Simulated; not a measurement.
# Charge state 0 of Na_Al in AlN (F-43m), part 2 of 2

How does the lattice of AlN (F-43m) respond to Na_Al at charge 0, and which states lie at the filling edge? The model is a cell of 54 host atoms with 1 Al taken out and 1 Na put in.

Plane-wave PAW DFT, r2SCAN; relaxation and single points of a defect supercell.

So far: The structure; Geometry, r2SCAN.

**3. Levels and charges at this geometry**

Level of this step: plane-wave PAW DFT, r2SCAN; single point of a neutral defect supercell on the structure relaxed with r2SCAN; PAW set soft_1.

Defect states can disperse in a cell of this size, so the energy is taken again at a 2×2×2 shifted mesh, on the relaxed structure. This run also reports how far each state near the gap is spread.

The sampling is now a 2×2×2 shifted mesh.

File q0.point/input.yaml:

```yaml
crystal:
  checkpoint: "../q0.relax_smeared.run"
  host: checkpoint
basis:
  ecutwfc: 500
  xc_grid: 2
hamiltonian:
  xc: r2scan
  pseudopotentials: { kind: paw, paw: { folder: soft_1 } }
kpoints:
  mp_grid: { grid: [2, 2, 2], shift: [0.5, 0.5, 0.5] }
scf:
  occupations: { method: fermi_dirac, width: 0.01 }
  max_iter: 60
output:
  forces: true
  eigenvalues: true
  charged_corrections:
    epsilon: 4.64
    static_epsilon: 8.51
    defect_position: [0.333333, 0.666667, 0.666667]
  eigenstates: { localisation: true }
  populations: true
  band_densities: [{ bands: [v1, v1] }, { bands: [c1, c1] }]
  write_density: true
  write_potential: true
  volumetric_format: npy
checkpoint:
  read: "../q0.relax_smeared.run"
  write: "../q0.point.run"
  compress: false
  write_wavefunctions: false
  write_every: 100000
```

Started as:

```sh
dft run input.yaml --threads 4 --pin off --max-ram 7536MiB --backend cpu --events-out ev --progress --plain --runs-dir out
```

Numbers of over 12 decimals in the logs are rounded to 6 here.

Output:

```text
[...]
crystal.checkpoint: the structure is that of <dir>, a `relax` run, at its step 12: its result, under r2scan at a charge of 0 e; 54 atoms read, 0 with a starting moment; crystal.structure_sha256 for this input is
[...]
Crystal: 54 atoms, lattice volume = 563.102 Å³
Basis set: ecut = 500 eV, 14331 PW (Γ), exchange–correlation on 144×144×144 points (8 copies of the dense FFT grid, shifted against one another)
Bands: 165, of which v1, the nominal top of the filled ones, is band 111 counted from 1 (110 counted from 0)
Symmetry: 1 space group operations
[...]
k-points: 4 of 8 (time reversal used)
[...]
Stability of the state it starts from, as read at its close in the unpolarized treatment: not read negative (Ritz values of 1 − χ₀K, real part plus size of imaginary part, from 1.0 to 1.1, by its mixing steps under no symmetry)
[...]
SCF iter  18: F=-26008.046773 eV  HF=-26008.046773 eV  |F-HF|=1.15e-8  |Δ(HF+E_count)|=   3.00e-9  Δρ=1.23e-6  dr2=1.41e-8  dr2_τ=9.32e-10  ethr=4.50e-11  ⟨swp⟩=19.0  Hψ=5420  notcnv=0
SCF 1 converged in 18 iterations: F = -26008.046773 eV  dr2 = 1.41e-8
[...]
SCF converged after 18 iterations
Free energy (F): -26008.046773 eV
[...]
Internal energy: -26008.024972 eV  (E = F + TS)
E sigma→0 (E₀):  -26008.035872 eV
Entropy (-TS):   -0.021801 eV (-0.404 meV/atom)
Fermi energy:    7.253413 eV
[...]
--- Forces (eV/Å), atoms counted from 1 ---
  atom   1  Al     0.05617513     0.03712426     0.04214852
  atom   2  N     -0.05318049    -0.04589008    -0.05197886
  [... 2 atoms left out ...]
  atom   5  Al     0.01915822     0.00649391    -0.04408642
  [... 7 atoms left out ...]
  atom  13  Al     0.00179928    -0.03971526     0.01629754
  [... 4 atoms left out ...]
  atom  18  N     -0.09045468    -0.02013985    -0.05036138
  [... 4 atoms left out ...]
  atom  23  Al     0.13858414    -0.10797272     0.15401627
  [... 6 atoms left out ...]
  atom  30  N      0.09932337    -0.04120686     0.14312794
  atom  31  Al     0.10153209     0.12660855    -0.13240056
  [... 2 atoms left out ...]
  atom  34  N      0.02353749     0.09669118    -0.05694300
  atom  35  Na     0.00890498    -0.01072694    -0.00529875
  atom  36  N     -0.14053079     0.01004158    -0.04678900
  [... 16 atoms left out ...]
  atom  53  Al    -0.17022191     0.06874900     0.05947781
  [... 1 atom left out ...]
  max |Σ_I F_I| component: 2.05e-2 eV/Å
--- Band table (eV) ---
[...]
[... further k-points left out ...]
--- Löwdin populations: 54 sites ---
  site symbol       q [e]
     0     Al      1.8848
     1      N      6.0453
  [... 2 atoms left out ...]
     4     Al      1.9000
  [... 7 atoms left out ...]
    12     Al      1.9005
  [... 4 atoms left out ...]
    17      N      5.9794
  [... 4 atoms left out ...]
    22     Al      1.8995
  [... 6 atoms left out ...]
    29      N      5.9690
    30     Al      1.8995
  [... 2 atoms left out ...]
    33      N      5.9739
    34     Na      8.2110
    35      N      6.0263
  [... 16 atoms left out ...]
    52     Al      1.8997
  [... 1 atom left out ...]
  spilling = 0.007724 (of n_electrons = 222.000000)
--- Band densities, each state counted as filled ---
  window                                       electrons  max residual (eV)  cut levels
  bands: [v1, v1]                               2.000000             1.9e-8           1
  bands: [c1, c1]                               2.000000             1.9e-8           1
```

Run time: 98 s. Hardware: 4 threads of Arm Neoverse N1, shared host; peak memory 2.5 GiB; 6.3 min of CPU time.

Under r2SCAN at a 2×2×2 shifted mesh the largest force component on this structure is 0.17 eV/Å, so it isn't at rest in these settings.

States next to the filling edge at the first k-point, on the run's own zero (eigenstates.tsv). The participation number counts the atoms that a state is spread over, of 54; bands count from 0.

```tsv
spin	band	energy (eV)	occupation	participation	largest share on	share
both	104	6.241	2.00	24.8	N20	0.08
both	105	6.276	2.00	27.6	N36	0.08
both	106	6.280	2.00	27.3	N36	0.08
both	107	6.444	2.00	28.7	N38	0.06
both	108	6.449	2.00	29.0	N38	0.06
both	109	7.085	2.00	3.8	N36	0.49
both	110	7.273	0.25	4.9	N34	0.35
both	111	7.273	0.25	5.0	N30	0.39
both	112	11.746	0.00	49.1	Al9	0.03
both	113	11.872	0.00	48.2	Al9	0.03
both	114	11.882	0.00	47.9	Al27	0.03
```

Valence electrons by atom (Löwdin), nearest atoms first, with the excess over far atoms of the same element, which can also hold differences between inequivalent host sites (the log counts sites from 0):

```tsv
atom	distance from the centre (Å)	electrons	excess
Na35	0.03	8.211	-
N36	2.14	6.026	-0.012
N18	2.16	5.979	-0.058
N34	2.18	5.974	-0.064
N30	2.20	5.969	-0.069
Al53	3.10	1.900	0.017
Al31	3.10	1.900	0.017
Al23	3.10	1.900	0.017
```

Valence density in the ac plane at fractional y = 0.667, through the centre, with atoms of Al and Na within 0.45 Å of it. It is the smooth field of the valence electrons, not physical close to the nuclei.

Ten steps, logarithmic in the rise over the least value, from '0' (0 e/Å³) to '9' (17 e/Å³), each cell a mean:
```
00011110000111110000111110
11100000111110000111100001
22210000122211001122210001
23321000023332101233321001
23331000012333211134432111
23332112211333210123443211
12222136862122210012333210
00111027995111110001222110
00000005897200000000111100
11100001465200000111100001
22210000011100000122210001
23332000011110000133321001
23443110112221101134432101
13443210123333210123443210
02333210012333210012333210
00122210001233210001222110
00011110000111110000111100
11110000111110001111100001
22210000122210001122210001
23332000123321000133321001
23443110123432101134432101
23443210123443210123443210
02333210012333210012333210
00122210001222210001222110
```
Columns run along a (9.3 Å), rows up along c (9.3 Å). Atoms in or near the plane, at fractional coordinates: Al at (0.00, 0.00), Al at (0.00, 0.33), Al at (0.00, 0.67), Al at (0.33, 0.00), Al at (0.33, 0.33), Na at (0.34, 0.67), Al at (0.67, 0.00), Al at (0.67, 0.33), Al at (0.67, 0.67).

Electrostatic potential energy in the ac plane at fractional y = 0.667, through the centre, with atoms of Al and Na within 0.45 Å of it. With pseudopotentials it is smooth inside the atoms' cores, unlike the true potential.

Values in eV, 13 rows by 16 columns, each cell a mean:
```
 4 -5  6  8 -1  3 -2  1  9  2  0  2 -4  8  6 -2
 3  3  8 10  9  5  2  6 10  9  6  1  3  9 10  8
 5  3  9  9  7  9  8  4  7  3  3  5 -3  6  4  2
 0  3  9  7 -6 -6  4  9  6 -4  4 -1  2  5 -3  2
11 -4  7  9 -2 -8 -6  7  9 -1  6  6 -2  8  2  1
-2 -2  7 10  9  3  1  8 10  8  2 -2  0  8  9  4
 7  1  6  8  7  9  9  9  9  7  7  6  1  8  7  6
-1  0  1  2 -5 -2  3  3  5 -4 -3  0 -1  3 -2 -3
12 -3  7  4  0 14 -1  4  7 -2 11  6 -1  8  0  5
-1 -5  5  8  2 -1 -4  2  9  6 -1 -2 -4  7  8  0
 7  3  8  9  8  7  3  6  9  9  8  5  4  8  8  8
 2 -2  1  4 -3  0  1 -3  5 -2 -1  3 -3  4  0 -3
 6 -1  7  2  0 10 -1  5  6 -4 10  1  2  7 -2  6
```
Columns run along a (9.3 Å; values clipped at the 3rd and 97th percentile), rows up along c (9.3 Å). Atoms in or near the plane, at fractional coordinates: Al at (0.00, 0.00), Al at (0.00, 0.33), Al at (0.00, 0.67), Al at (0.33, 0.00), Al at (0.33, 0.33), Na at (0.34, 0.67), Al at (0.67, 0.00), Al at (0.67, 0.33), Al at (0.67, 0.67).

**4. Outcome**

```
charge                                                                 : 0
total moment                                                           : none, the run has no spin polarisation
energy over the lowest state of this charge, uncorrected               : 0.47 eV
energy gained in the first finished relaxation of this state as set up : 3.99 eV, from the randomly displaced start
largest displacement from the ideal sites                              : 0.31 Å
neighbours of Na35                                                     : N 2.16, N 2.17, N 2.17, N 2.17, Al 3.09, Al 3.10, Al 3.10, Al 3.10, Al 3.10, Al 3.11, Al 3.11, Al 3.12, Al 3.12, Al 3.13 Å
move of Na35 off its site                                              : 0.04 Å
states at the filling edge                                             : filled in part
```

At charge 0 the cell relaxes by 3.99 eV from its start (a figure that depends in part on that start) in its first finished relaxation; after the last one (r2SCAN) atoms stand up to 0.31 Å from the ideal sites. place-levels (r2SCAN) holds charge 0 at 2 μB (lowest) and 0 μB (0.47 eV over the lowest), and puts (+1/0) at 0.64 eV and (0/−1) at 1.37 eV above the valence top, with a gap of 3.92 eV. Another run of this charge, with another spin or start, lies 0.47 eV lower under r2SCAN at a 2×2×2 shifted mesh, so this is not the ground state. The energy fell by 3.987 eV from the randomly displaced start; against the sites as typed, N30 ends farthest off, by 0.31 Å, once the mean shift is taken out. Under r2SCAN at a 2×2×2 shifted mesh, some levels at the filling edge are filled in part, under a smearing of 0.01 eV. Fixed occupations did not converge here, and a width of 0.01 eV did. Keep in mind: r2SCAN makes the gap too small and tends to spread out bound carriers; force components of up to 0.17 eV/Å remain in a run at the final settings.

[Logs are printed without paths, hosts, clocks, repeated set-up lines and the standing remarks that a program may print on its own settings, such as how far it seeks lower states.]

[Hosts, paths, dates, database ids (printed as entryN), source tags and the programs' standing remarks are cut or masked in the printed files.]

[A defect's name tells the site on which it was built; relaxed atoms can leave that site.]

[For some hosts the program warned that the k-mesh of the response run may be too coarse for force constants and the static dielectric constant; such warnings are not shown here.]
